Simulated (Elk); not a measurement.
# Fixed-spin-moment curve of TiAg

How stiff is the moment of TiAg, and are there other minima?

Calculated with Elk 11.2.3 (patched build); PBE; all-electron APW+lo, Dirac cores, scalar-relativistic bands.

## 1. Starting point

The structure is tetragonal, space group P4/mmm (No. 123). The conventional cell has a = 2.902 Å, b = 2.902 Å, c = 4.077 Å, α = 90.00°, β = 90.00°, γ = 90.00°. Nearest to Ti lie 8 Ag at 2.89 Å and 4 Ti at 2.90 Å. Ag has 8 Ti at 2.89 Å and 4 Ag at 2.90 Å nearest. Farther neighbours are not listed.

## 2. The free run

The free run shows where the moment settles by itself and gives the state from which the held runs start.

Moments are seeded by fields in the spheres (the last three columns under atoms), set against the wanted direction and reduced each loop.

elk.in reads:

```
tasks
  0

xctype
  20

rgkmax
  7.0

nempty
  14

swidth
  0.005

reducebf
  0.5

epsengy
  1e-05

maxscl
  120

lmaxi
  2

spinpol
  .true.

sppath
  './'

avec
  5.48398521366 0.00000000000 0.00000000000
  0.00000000000 5.48398521366 0.00000000000
  0.00000000000 0.00000000000 7.70441341010

atoms
  2
  'Ti.in'
  1
  0.5000000000 0.5000000000 0.5000000000   0.000000 0.000000 -0.030000
  'Ag.in'
  1
  0.0000000000 0.0000000000 0.0000000000   0.000000 0.000000 0.000000

ngridk
  8 8 8
```

Run with:

```bash
OMP_NUM_THREADS=2 elk
```

Numbers of over 12 decimals in the logs are rounded to 6 here.

The log of the run:

```text
┌─────────────────────────┐
│ Elk code version 11.2.3 │
└─────────────────────────┘

All units are atomic (Hartree, Bohr, etc.)

┌─────────────────────────────────────────────────┐
│ Ground-state run starting from atomic densities │
└─────────────────────────────────────────────────┘

Lattice vectors :
   5.483985214       0.000000000       0.000000000
   0.000000000       5.483985214       0.000000000
   0.000000000       0.000000000       7.704413410

Reciprocal lattice vectors :
   1.145733452       0.000000000       0.000000000
   0.000000000       1.145733452       0.000000000
   0.000000000       0.000000000      0.8155306540

Unit cell volume      :    231.7032518
Brillouin zone volume :    1.070551283

Muffin-tin inner radius fraction :   0.1000000000E-01

Nuclei treated as point charges

Species : 1 (Ti)
 parameters loaded from : Ti.in
 name : titanium
 nuclear charge    :   -22.00000000
 electronic charge :    22.00000000
 atomic mass :    87256.20317
 muffin-tin radius :    2.400000000
 number of radial points in muffin-tin :    993
 inner part over the whole radius :   0.9985722337E-02
 number on inner part of muffin-tin    :    699
 approximate nuclear radius :   0.6805665174E-04
 number of mesh points to nuclear radius :    325
 atomic positions (lattice), magnetic fields (Cartesian) :
  1 :   0.00000000  0.00000000  0.00000000    0.00000000  0.00000000 -0.03000000

Species : 2 (Ag)
 parameters loaded from : Ag.in
 name : silver
 nuclear charge    :   -47.00000000
 electronic charge :    47.00000000
 atomic mass :    196631.6998
 muffin-tin radius :    2.600000000
 number of radial points in muffin-tin :   1193
 inner part over the whole radius :   0.9869554211E-02
 number on inner part of muffin-tin    :    849
 approximate nuclear radius :   0.8648227117E-04
 number of mesh points to nuclear radius :    425
 atomic positions (lattice), magnetic fields (Cartesian) :
  1 :   0.50000000  0.50000000  0.50000000    0.00000000  0.00000000  0.00000000

Total number of atoms per unit cell :    2
Total muffin-tin volume :    131.5280124
 ratio of muffin-tin to unit cell volume :   0.5676571711

Spin treatment :
 spin-polarised
 global magnetic field (Cartesian) :    0.000000000       0.000000000       0.000000000
 collinear magnetisation in z-direction

Number of Bravais lattice symmetries :   16
Number of crystal symmetries         :   16
Crystal has inversion symmetry
Real symmetric eigensolver will be used

k-point grid :      8     8     8
k-point offset :    0.000000000       0.000000000       0.000000000
k-point set is reduced with full crystal symmetry group
Total number of k-points :       75

Muffin-tin radius times maximum |G+k| :    7.000000000
 using average radius
Maximum |G+k| for APW functions       :    2.800000000
Maximum (1/2)|G+k|²                   :    3.920000000
Maximum |G| for potential and density :    12.00000000
Constant for pseudocharge density :    8
 order of it for each species :   15  15
 order of it for pair densities of each species (exact exchange by exxq0 0: 15) :    9  11
Radial integration step length :    1

G-vector grid sizes :     21    21    30
Number of G-vectors :     6777

Maximum angular momentum used for
 APW functions            :    8
 outer part of muffin-tin :    6
 inner part of muffin-tin :    2

Total nuclear charge    :   -69.00000000
Total core charge       :    38.00000000
Total valence charge    :    31.00000000
Total excess charge     :    0.000000000
Total electronic charge :    69.00000000

Effective Wigner radius, rₛ :   0.9289624144

Number of empty states         :     28
Total number of valence states :     88
Total number of core states    :     38

Third-order local-orbitals added for an l without core states : T
Total number of local-orbitals :     36

Exchange-correlation functional :     20     0     0
 Perdew-Burke-Ernzerhof, Phys. Rev. Lett. 77, 3865 (1996)
 gradient requirement :    1
 generalised gradient approximation (GGA)

Smearing type :    3
 Fermi-Dirac
Smearing width :   0.5000000000E-02
Effective electronic temperature (K) :    1578.875124

Mixing type :    3
 Broyden mixing, J. Phys. A: Math. Gen. 17, L317 (1984)

Kohn-Sham potential initialised from atomic data

┌──────────────────────────────┐
│ Self-consistent loop started │
└──────────────────────────────┘

┌─────────────────┐
│ Loop number : 1 │
└─────────────────┘

Energies :
 Fermi                       :     0.172701
 sum of occupied eigenvalues :     -3684.5440991756
 electron kinetic            :      6415.2627497128
 core electron kinetic       :      6160.5517820179
 Coulomb                     :     -12395.437828860
 Coulomb potential           :     -9870.4717144110
 nuclear-nuclear             :     -750.97181126435
 electron-nuclear            :     -13441.301855036
 Hartree                     :      1796.8358374403
 Madelung                    :     -7460.2019716547
 xc potential                :     -229.30205381127
 xc effective B-field        :    -0.17991669667740E-01
 external B-field            :      0.000000
 exchange                    :     -187.46138550818
 correlation                 :     -3.476766
 electron entropic           :    -0.56361731673614E-02
 total energy                :     -6171.1188665888
 (external B-field energy excluded from total)

Density of states at Fermi energy :    69.39802674
 (states/Hartree/unit cell)

Estimated indirect band gap :   0.3534616960E-03
 from k-point 19 to k-point 54
Estimated direct band gap   :   0.2356046093E-02
 at k-point 3

Charges :
 core                        :    38.00000000
 valence                     :    31.00000000
 interstitial                :    2.975402015
 muffin-tins (core leakage)
  species : 1 (Ti)
   atom 1                    :    20.65872111     ( -0.2204156413E-06)
  species : 2 (Ag)
   atom 1                    :    45.36587688     ( -0.3322043725E-06)
 total in muffin-tins        :    66.02459799
 total calculated charge     :    69.00094342
 total charge                :    69.00000000
 error                       :   0.9434157222E-03

Moments :
 interstitial                :   0.1422716760
 muffin-tins
  species : 1 (Ti)
   atom 1                    :   0.9283392306
  species : 2 (Ag)
   atom 1                    :   0.3607198964E-01
 total in muffin-tins        :   0.9644112202
 total moment                :    1.106682896

┌─────────────────┐
│ Loop number : 2 │
└─────────────────┘

Energies :
 Fermi                       :     0.173721
 sum of occupied eigenvalues :     -3684.7123834367
 electron kinetic            :      6413.4848789319
 core electron kinetic       :      6158.7083932158
 Coulomb                     :     -12396.027635738
 Coulomb potential           :     -9869.6594986858
 nuclear-nuclear             :     -750.97181126435
 electron-nuclear            :     -13443.303332827
 Hartree                     :      1798.2475083536
 Madelung                    :     -7461.1978863947
 xc potential                :     -228.50598334222
 xc effective B-field        :    -0.17887024870954E-01
 external B-field            :      0.000000
 exchange                    :     -187.49918808341
 correlation                 :     -3.477105
 electron entropic           :    -0.55326871337900E-02
 total energy                :     -6173.5245829378
 (external B-field energy excluded from total)

Density of states at Fermi energy :    67.95441116
 (states/Hartree/unit cell)

Estimated indirect band gap :   0.7752588689E-03
 from k-point 11 to k-point 5
Estimated direct band gap   :   0.4982208949E-02
 at k-point 70

Charges :
 core                        :    38.00000000
 valence                     :    31.00000000
 interstitial                :    2.959087894
 muffin-tins (core leakage)
  species : 1 (Ti)
   atom 1                    :    20.61288145     ( -0.2204146980E-06)
  species : 2 (Ag)
   atom 1                    :    45.42803065     ( -0.3322090087E-06)
 total in muffin-tins        :    66.04091211
 total calculated charge     :    69.00094429
 total charge                :    69.00000000
 error                       :   0.9442932432E-03

Moments :
 interstitial                :   0.1454922438
 muffin-tins
  species : 1 (Ti)
   atom 1                    :   0.9198324437
  species : 2 (Ag)
   atom 1                    :   0.3456250111E-01
 total in muffin-tins        :   0.9543949449
 total moment                :    1.099887189

RMS change in Kohn-Sham potential (target) :    4.218317705     (  0.1000000000E-05)
Absolute change in total energy (target)   :    2.405716349     (  0.1000000000E-04)

[... loops 3 to 21 left out ...]

┌──────────────────┐
│ Loop number : 22 │
└──────────────────┘

Energies :
 Fermi                       :     0.274570
 sum of occupied eigenvalues :     -3682.1848613908
 electron kinetic            :      6425.2617504512
 core electron kinetic       :      6160.1913557898
 Coulomb                     :     -12404.714928220
 Coulomb potential           :     -9857.7986334382
 nuclear-nuclear             :     -750.97181126435
 electron-nuclear            :     -13472.708724844
 Hartree                     :      1818.9656078886
 Madelung                    :     -7475.8156115011
 xc potential                :     -249.64250860634
 xc effective B-field        :    -0.54706468037211E-02
 external B-field            :      0.000000
 exchange                    :     -188.16993279628
 correlation                 :     -3.481968
 electron entropic           :    -0.55495230806084E-02
 total energy                :     -6171.1106279101
 (external B-field energy excluded from total)

Density of states at Fermi energy :    67.60749980
 (states/Hartree/unit cell)

Estimated indirect band gap :   0.8024560933E-03
 from k-point 53 to k-point 51
Estimated direct band gap   :   0.4025544413E-02
 at k-point 3

Charges :
 core                        :    38.00000000
 valence                     :    31.00000000
 interstitial                :    2.620617092
 muffin-tins (core leakage)
  species : 1 (Ti)
   atom 1                    :    20.25106559     ( -0.2204296674E-06)
  species : 2 (Ag)
   atom 1                    :    46.12831731     ( -0.3322821662E-06)
 total in muffin-tins        :    66.37938291
 total calculated charge     :    69.00090507
 total charge                :    69.00000000
 error                       :   0.9050678219E-03

Moments :
 interstitial                :   0.1144019964
 muffin-tins
  species : 1 (Ti)
   atom 1                    :   0.4048408469
  species : 2 (Ag)
   atom 1                    :   0.2149209436E-01
 total in muffin-tins        :   0.4263329413
 total moment                :   0.5407349377

RMS change in Kohn-Sham potential (target) :   0.3384344432E-06 (  0.1000000000E-05)
Absolute change in total energy (target)   :   0.9474017133E-05 (  0.1000000000E-04)

Convergence targets achieved

┌──────────────────┐
│ Loop number : 23 │
└──────────────────┘

Energies :
 Fermi                       :     0.274570
 sum of occupied eigenvalues :     -3682.1848739425
 electron kinetic            :      6425.2617471224
 core electron kinetic       :      6160.1913533646
 Coulomb                     :     -12404.714931343
 Coulomb potential           :     -9857.7986350814
 nuclear-nuclear             :     -750.97181126435
 electron-nuclear            :     -13472.708728676
 Hartree                     :      1818.9656085965
 Madelung                    :     -7475.8156138027
 xc potential                :     -249.64251822225
 xc effective B-field        :    -0.54683724311748E-02
 external B-field            :      0.000000
 exchange                    :     -188.16993145647
 correlation                 :     -3.481968
 electron entropic           :    -0.55497365595505E-02
 total energy                :     -6171.1106334295
 (external B-field energy excluded from total)

Density of states at Fermi energy :    67.61051605
 (states/Hartree/unit cell)

Estimated indirect band gap :   0.7970254160E-03
 from k-point 53 to k-point 51
Estimated direct band gap   :   0.4027377093E-02
 at k-point 3

Charges :
 core                        :    38.00000000
 valence                     :    31.00000000
 interstitial                :    2.620617023
 muffin-tins (core leakage)
  species : 1 (Ti)
   atom 1                    :    20.25106579     ( -0.2204296692E-06)
  species : 2 (Ag)
   atom 1                    :    46.12831718     ( -0.3322821662E-06)
 total in muffin-tins        :    66.37938298
 total calculated charge     :    69.00090507
 total charge                :    69.00000000
 error                       :   0.9050716690E-03

Moments :
 interstitial                :   0.1143786929
 muffin-tins
  species : 1 (Ti)
   atom 1                    :   0.4047580645
  species : 2 (Ag)
   atom 1                    :   0.2148758928E-01
 total in muffin-tins        :   0.4262456537
 total moment                :   0.5406243466

┌──────────────────────────────┐
│ Self-consistent loop stopped │
└──────────────────────────────┘

Wrote STATE.OUT
```

The job ended after 4.1 min (2 threads of Intel Xeon Platinum 8488C (Sapphire Rapids), shared host; peak memory 0.17 GiB; 8 min of CPU time).

Read from the output:

- density of states at the Fermi level: 2.485 states/eV/cell
- moment between the spheres: 0.1144 μB
- magnetization: 0.5406 μB
- final state: ferromagnetic
- largest moment: 0.4048 μB

After 23 cycles the largest moment stands at 0.405 μB.

(Part 1 of 2 ends here.)

[Logs and program files are shortened in this print: banners, set-up blocks, solver, clock and traceback lines can be left out without a mark of their own.]

[Logs are printed without paths, hosts, clocks, repeated set-up lines and the standing remarks that a program may print on its own settings, such as how far it seeks lower states.]

[Hosts, paths, dates, database ids (printed as entryN), source tags and the programs' standing remarks are cut or masked in the printed files.]

[Where a cell is said to come from a database of computed structures, the database is the Materials Project.]
